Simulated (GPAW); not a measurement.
## Second-order optical response of WBrCl3O

How strongly does WBrCl3O double the frequency of light?

Main program and level: GPAW 26.7.0; DFT, PBE, plane-wave PAW (GPAW data sets), scalar-relativistic, independent-particle second-harmonic generation.

## Step 1: Starting point

It takes space group P1 (No. 1, triclinic). Conventional cell: a = 3.877 Å, b = 6.791 Å, c = 6.845 Å, α = 84.80°, β = 73.59°, γ = 73.50°. Nearest to W lie 2 O at 1.84 to 2.04 Å and 3 Cl at 2.32 to 2.33 Å and 1 Br at 2.48 Å. Br has 1 W at 2.48 Å nearest. Nearest to Cl lie 1 W at 2.33 Å. Cl has 1 W at 2.32 Å nearest. Cl has 1 W at 2.33 Å nearest. Nearest to O lie 2 W at 1.84 to 2.04 Å. Farther neighbours and most contacts between anions are not listed.

## Step 2: Ground state

First the ground state: is it a metal or has it a gap?

This step: DFT, PBE, plane-wave PAW (GPAW data sets), scalar-relativistic, ground state (GPAW 26.7.0).

The input, gs.py:

```python
from ase import Atoms
from ase.dft.bandgap import bandgap
from gpaw import GPAW, PW, FermiDirac

atoms = Atoms(['W', 'Br', 'Cl', 'Cl', 'Cl', 'O'],
              cell=[[3.877146955700, 0.000000000000, 0.000000000000],
                    [1.928729770000, 6.511032658000, 0.000000000000],
                    [1.933958394300, 0.074054125400, 6.565975414800]],
              scaled_positions=[[0.036066000000, 0.997819000000, 0.996431000000],
                                [0.816627000000, 0.193393000000, 0.318121000000],
                                [0.317019000000, 0.813893000000, 0.695272000000],
                                [0.132790000000, 0.692589000000, 0.182135000000],
                                [0.013454000000, 0.303843000000, 0.811206000000],
                                [0.562043000000, 0.998463000000, 0.996836000000]],
              pbc=[True, True, True])
atoms.calc = GPAW(mode=PW(500), xc='PBE', kpts={'size': (6, 4, 4), 'gamma': True},
                  occupations=FermiDirac(0.05), maxiter=150, txt='gs.txt')
print('energy (eV)', atoms.get_potential_energy())
print('Fermi level (eV)', atoms.calc.get_fermi_level())
print('valence electrons', atoms.calc.get_number_of_electrons())
print('gap (eV)', bandgap(atoms.calc, output=None)[0])
print('direct gap (eV)', bandgap(atoms.calc, direct=True, output=None)[0])
atoms.calc.write('gs.gpw')
```

Run with:

```sh
OMP_NUM_THREADS=1 python gs.py
```

Numbers of over 12 decimals in the logs are rounded to 6 here.

The log of the run:

```text
__  _  _
 | _ |_)|_||  |
 |__||  | ||/\| - 26.7.0

Versions:
  Python: 3.12.14
  ASE:    3.29.0
  Numpy:  2.5.5
  Scipy:  1.18.1
  Libxc:  7.0.0

Input parameters:
  mode=PW(ecut=500.0),
  kpts=MonkhorstPack(size=(6, 4, 4), gamma=True),
  maxiter=150,
  occupations=Occupations(name='fermi-dirac', width=0.05, fixmagmom=False),
  xc=XC(name='PBE')

Diagonalizing LCAO Hamiltonian
Converting LCAO to pw mode

[...]
|         31 |         9.294 |     0.000 |
|         32 |         9.422 |     0.000 |

Gap: 1.520 eV
Transition (v -> c):
  (s=0, k=45, n=23, [0.50, 0.25, -0.25]) -> (s=0, k=0, n=24, [0.00, 0.00, 0.00])
Direct/indirect transitions are different
Direct gap: 1.575 eV
Transition at: (s=0, k=0, n=23, [0.00, 0.00, 0.00])

--- standard output ---
energy (eV) -30.110627
Fermi level (eV) 0.982619
valence electrons 48.0
gap (eV) 1.520282
direct gap (eV) 1.575305
[key lines of the parts left out:]
Converged in 12 steps
Free energy:     -30.110627
dipole moment: (-3.580100, 42.193193, 41.651664)  # |e|*Ang
```

The job ended after 2.4 min (1 thread of Arm Neoverse V1, shared host; peak memory 0.36 GiB).

This step gave:

| Item | Value |
| --- | --- |
| energy | -30.11 eV |
| Fermi energy | 0.9826 eV |
| gap on the k-mesh | 1.520 eV |
| direct gap on the mesh | 1.575 eV |
| electrons | 48 |

There is a gap, 1.52 eV on this mesh (points off the mesh can give less).

## Step 3: Momentum matrix elements

Second-order sums need momentum matrix elements between all pairs of bands on a mesh that isn't folded by the point group.

This step: DFT, PBE, plane-wave PAW (GPAW data sets), scalar-relativistic, bands at fixed density, momentum matrix elements (GPAW 26.7.0).

The input, nlo.py:

```python
from ase.dft.bandgap import bandgap
from gpaw import GPAW, FermiDirac
from gpaw.nlopt.matrixel import make_nlodata

calc = GPAW('gs.gpw').fixed_density(kpts={'size': (6, 4, 4), 'gamma': False}, nbands=52, convergence={'bands': 46},
                                    occupations=FermiDirac(0.001), symmetry={'point_group': False, 'time_reversal': True}, txt='nlo.txt')
print('gap (eV)', bandgap(calc, output=None)[0])
print('direct gap (eV)', bandgap(calc, direct=True, output=None)[0])
print('top band over the Fermi level (eV)', min(calc.get_eigenvalues(kpt=k)[45] for k in range(len(calc.get_ibz_k_points()))) - calc.get_fermi_level())
calc.write('nlo.gpw', mode='all')
make_nlodata('nlo.gpw', ni=12, nf=46).write('mml.npz')
```

Run with:

```sh
OMP_NUM_THREADS=1 python nlo.py
```

The log of the run:

```text
Diagonalizing LCAO Hamiltonian
Converting LCAO to pw mode
convergence criteria:
- Maximum integral of absolute [eigenst]ate change: 4e-08 eV^2 / valence electron
maximum number of iterations: 150

SCF iterations
|iter     |      energy | eigst |  dens |
|iter:   1||             | +2.85 |       |
|iter:   2||             | +1.59 |       |
|iter:   3||             | +0.73 |       |
[...]
|iter:  15||             | -6.57 |       |
|iter:  16||             | -7.07 |       |
|iter:  17||             | -7.50c|       |
SCF steps: 17
  __  _  _
 | _ |_)|_||  |
[...]
Versions:
  Python: 3.12.14
  ASE:    3.29.0
  Numpy:  2.5.5
  Scipy:  1.18.1
  Libxc:  7.0.0

Input parameters:
  mode=PW(ecut=500.0),
  convergence={'bands': 46},
  gpts=array([20, 36, 36]),
  kpts=MonkhorstPack(size=(6, 4, 4), gamma=False),
  maxiter=150,
  nbands=52,
  occupations=Occupations(name='fermi-dirac', width=0.001, fixmagmom=False),
  parallel={},
  symmetry=Symmetry(point_group=False),
  xc=XC(name='PBE')

--- standard output ---
gap (eV) 1.563653
direct gap (eV) 1.631894
top band over the Fermi level (eV) 12.883725
At least 0.00 GB of memory is required on master.
Calculating momentum matrix elements for spin channel 0.
10.683609s |----------------------------------------| Time: 5.345s
```

Run time: 4.4 min. Hardware: 1 thread; peak memory 0.44 GiB.

This step gave:

| Property | Result |
| --- | --- |
| direct gap on the mesh | 1.632 eV |

## Step 4: Second-harmonic generation

χ(2) couples two photons to one and vanishes in a crystal with a centre of inversion.

This step: DFT, PBE, plane-wave PAW (GPAW data sets), scalar-relativistic, independent-particle second-harmonic generation (GPAW 26.7.0).

The input, shg.py:

```python
import numpy as np
from gpaw.mpi import world
from gpaw.nlopt.basic import NLOData
from gpaw.nlopt.shg import get_shg

nlodata = NLOData.load('mml.npz', comm=world)
w = np.linspace(0.05, 6, 121)
for pol in ['xxx', 'xxy', 'xxz', 'xyy']:
    x = get_shg(nlodata, freqs=w, eta=0.1, pol=pol, eshift=0, gauge='lg', out_name=f'shg_{pol}.npy')
    np.savetxt(f'shg_{pol}.txt', np.c_[w, x[1].real * 1e12, x[1].imag * 1e12], fmt='%.5g', header='eV, Re and Im chi(2) in pm/V')
```

Run with:

```sh
OMP_NUM_THREADS=1 python shg.py
```

The log of the run:

```text

--- standard output ---
Calculating SHG spectrum (in 1 cores).
Calculation in the lg gauge for element xxx.
At least 15.24 MB of memory is required.
21.173241s |----------------------------------------| Time: 10.632s

Calculating SHG spectrum (in 1 cores).
Calculation in the lg gauge for element xxy.
At least 15.24 MB of memory is required.
21.393906s |----------------------------------------| Time: 10.780s

Calculating SHG spectrum (in 1 cores).
Calculation in the lg gauge for element xxz.
At least 15.24 MB of memory is required.
21.543468s |----------------------------------------| Time: 10.697s

Calculating SHG spectrum (in 1 cores).
Calculation in the lg gauge for element xyy.
At least 15.24 MB of memory is required.
21.540115s |----------------------------------------| Time: 10.783s
```

Elapsed: 44 s, on 1 thread; peak memory 0.1 GiB.

Numbers from this step:

```
largest chi(2) component at low energy : 52.35 pm/V
largest chi(2) at a resonance          : 517.2 pm/V
```

Sum at mesh points, not converged in k. The |χ(2)(−2ω;ω,ω)| by pump photon energy:

| pump photon energy (eV) | xxx (pm/V) | xxy (pm/V) | xxz (pm/V) | xyy (pm/V) |
| --- | --- | --- | --- | --- |
| 0.25 | 55.9 | 33.3 | 40.4 | 11.4 |
| 0.50 | 70.1 | 47.8 | 56.9 | 11.8 |
| 0.75 | 112 | 100 | 112 | 12.1 |
| 1.00 | 190 | 241 | 351 | 53.1 |
| 1.25 | 243 | 108 | 171 | 75.4 |
| 1.50 | 513 | 226 | 357 | 151 |
| 1.75 | 486 | 244 | 323 | 207 |
| 2.00 | 325 | 224 | 338 | 144 |
| 2.25 | 117 | 121 | 182 | 96.5 |
| 2.50 | 165 | 90.4 | 119 | 39.2 |
| 2.75 | 76.0 | 21.8 | 43.6 | 59.6 |
| 3.00 | 33.5 | 30.3 | 49.4 | 21.9 |
| 3.25 | 34.3 | 11.7 | 24.6 | 8.92 |
| 3.50 | 38.1 | 7.68 | 7.96 | 10.2 |
| 3.75 | 41.8 | 6.31 | 5.51 | 10.0 |
| 4.00 | 34.3 | 6.34 | 4.93 | 3.11 |
| 4.25 | 18.6 | 4.61 | 1.74 | 19.8 |
| 4.50 | 12.0 | 3.10 | 2.62 | 13.8 |
| 4.75 | 6.28 | 7.51 | 3.56 | 7.88 |
| 5.00 | 11.9 | 3.62 | 5.29 | 7.98 |
| 5.25 | 9.81 | 6.85 | 1.37 | 23.5 |
| 5.50 | 3.77 | 3.62 | 10.5 | 18.7 |
| 5.75 | 1.14 | 3.87 | 6.19 | 22.5 |
| 6.00 | 2.90 | 3.26 | 7.19 | 4.15 |

## Step 5: Broadening in the shift current, 0.2 eV

The broadening is typed; it stands in for lifetimes and for the finite mesh, and it sets peak heights.

This step: DFT, PBE, plane-wave PAW (GPAW data sets), scalar-relativistic, independent-particle shift current (GPAW 26.7.0).

The input, shift.py:

```python
import numpy as np
from gpaw.mpi import world
from gpaw.nlopt.basic import NLOData
from gpaw.nlopt.shift import get_shift

nlodata = NLOData.load('mml.npz', comm=world)
w = np.linspace(0.0, 8, 121)
for pol in ['xxx', 'xxy']:
    x = get_shift(nlodata, freqs=w, eta=0.2, pol=pol, eshift=0, Etol=0.01, out_name=f'shift_{pol}.npy')
    np.savetxt(f'shift_{pol}.txt', np.c_[w, x[1].real * 1e6], fmt='%.5g', header='eV, sigma in uA/V^2')
```

Run with:

```sh
OMP_NUM_THREADS=1 python shift.py
```

The log of the run:

```text

--- standard output ---
Calculating shift current (in 1 cores).
Calculation for element xxx.
At least 15.24 MB of memory is required.
0.398827s |----------------------------------------| Time: 0.192s

Calculating shift current (in 1 cores).
Calculation for element xxy.
At least 15.24 MB of memory is required.
0.409286s |----------------------------------------| Time: 0.203s
```

It took 1.3 s on 1 thread; peak memory 0.1 GiB.

This step gave:

* largest shift conductivity in size: 37.35 uA/V²

Sum at mesh points, not converged in k. Shift-current conductivity against photon energy; values in uA/V²:

| photon energy (eV) | xxx | xxy |
| --- | --- | --- |
| 0.00 | 0 | 0 |
| 0.25 | -0.126 | -0.123 |
| 0.50 | -0.270 | -0.271 |
| 0.75 | -0.460 | -0.481 |
| 1.00 | -0.746 | -0.835 |
| 1.25 | -1.26 | -1.57 |
| 1.50 | -2.41 | -3.55 |
| 1.75 | -5.96 | -10.2 |
| 2.00 | -11.6 | -19.7 |
| 2.25 | -11.2 | -8.27 |
| 2.50 | -17.5 | -3.40 |
| 2.75 | -33.6 | -4.99 |
| 3.00 | -26.3 | -3.76 |
| 3.25 | -5.35 | -2.78 |
| 3.50 | 1.51 | -2.47 |
| 3.75 | 7.27 | -0.865 |
| 4.00 | 7.28 | -0.389 |
| 4.25 | 3.03 | -0.233 |
| 4.50 | 1.72 | -0.00655 |
| 4.75 | 2.40 | 0.371 |
| 5.00 | 4.66 | 0.664 |
| 5.25 | 2.16 | 0.297 |
| 5.50 | 1.31 | 0.0805 |
| 5.75 | 1.86 | -0.158 |
| 6.00 | 2.23 | -0.318 |
| 6.25 | 1.16 | 0.0624 |
| 6.50 | 0.626 | -0.0135 |
| 6.75 | 0.380 | -0.0128 |
| 7.00 | 0.432 | -0.128 |
| 7.25 | 0.559 | -0.292 |
| 7.50 | 0.436 | -0.466 |
| 7.75 | 0.828 | -0.755 |
| 8.00 | 0.783 | -1.24 |

## Step 6: Results

```yaml
largest_chi_2_component_at_low_energy_second_harmonic_generation_xxx: 52.3 pm/V
largest_shift_conductivity_in_size_broadening_in_the_shift_current_0p2_ev: 37.4 uA/V²
```

In words: The largest component at low energy is 52.3 pm/V; the highest resonance of the components run reaches 517 pm/V on the program's fine grid, a height that hangs on mesh and broadening. Heights and fine structure depend on the k-mesh and the broadening typed. These are independent-particle sums without local fields or excitons, and a gap that is too small makes χ(2) too large. Spin-orbit coupling is left out although heavy atoms are present. Second-order sums converge slowly in k, and this mesh is coarse, so single components can be off by a large factor. Besides steps told in other documents, this task had 1 run with a known fault of program or setting; those not told in a step above aren't shown.

[Machine, clock and banner lines and Python warnings are left out of the logs.]

[Logs are printed without paths, hosts, clocks, repeated set-up lines and the standing remarks that a program may print on its own settings, such as how far it seeks lower states.]

[Hosts, paths, dates, database ids (printed as entryN), source tags and the programs' standing remarks are cut or masked in the printed files.]
